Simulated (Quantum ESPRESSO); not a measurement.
Computed results, one entry a study.

```json
{"subject": "Ruthenium (P6_3/mmc): zone-centre phonons", "lattice_ang": [[2.6764, 0.0, 0.0], [-1.3382, 2.3178, 0.0], [0.0, 0.0, 4.2284]], "atoms": [["Ru", 0.3333, 0.6667, 0.25], ["Ru", 0.6667, 0.3333, 0.75]], "method": "DFT LDA, scalar-relativistic, plane waves, PseudoDojo norm-conserving pseudopotentials", "program": "Quantum ESPRESSO 7.5", "settings_of_one_run": "cutoff 88 Ry, 16×16×8 k-mesh, Marzari-Vanderbilt occupations, smearing width 0.02 Ry, response threshold 1.00e-18, q point (0, 0, 0)", "notes": "These are harmonic frequencies at zero temperature: anharmonic shifts and linewidths and thermal expansion are left out. In a metal the frequencies hang on the k mesh and the smearing, most of all near Kohn anomalies.", "results": {"space_group_after_relaxation": "P6_3/mmc", "volume_per_atom": "13.1 Å³", "highest_optical_zone_centre_mode_no_lo_to_term": "272.6 cm⁻¹", "lowest_optical_zone_centre_mode": "207.4 cm⁻¹", "imaginary_optical_modes_at_the_zone_centre_no_q_mesh_in_this_session": "none"}}
```

Measured cost of this study's runs, whether or not they are used above (LDA, Ru, 2 atoms), on shared hosts:

| program | run | k-mesh | cutoff | hardware | wall time |
| --- | --- | --- | --- | --- | --- |
| Quantum ESPRESSO's pw.x | SCF | 9×9×4 | 88 Ry | 4 MPI ranks of Intel Xeon at 2.50GHz (Skylake/Cascade Lake) | 19 s |
| Quantum ESPRESSO's pw.x | cell relaxation | 15×15×8 | 106 Ry | 4 MPI ranks of Intel Xeon at 2.50GHz (Skylake/Cascade Lake) | 9.6 min |
| Quantum ESPRESSO's pw.x | SCF | 16×16×8 | 88 Ry | 4 MPI ranks of Intel Xeon at 2.50GHz (Skylake/Cascade Lake) | 63 s |
| Quantum ESPRESSO's ph.x | phonons by linear response | 16×16×8 | 88 Ry | 4 MPI ranks of Intel Xeon at 2.50GHz (Skylake/Cascade Lake) | 15 min |
| Quantum ESPRESSO's dynmat.x | zone-centre modes, IR and Raman | 16×16×8 | 88 Ry | 1 thread of Intel Xeon at 2.50GHz (Skylake/Cascade Lake) | 1 s |

Each time is that of one step. Some steps read the files of earlier runs, which need not all be listed here.

[Host names and launcher messages were left out of these logs when they were recorded.]

[Logs are printed without paths, hosts, clocks, repeated set-up lines and the standing remarks that a program may print on its own settings, such as how far it seeks lower states.]

[Hosts, paths, dates, database ids (printed as entryN), source tags and the programs' standing remarks are cut or masked in the printed files.]
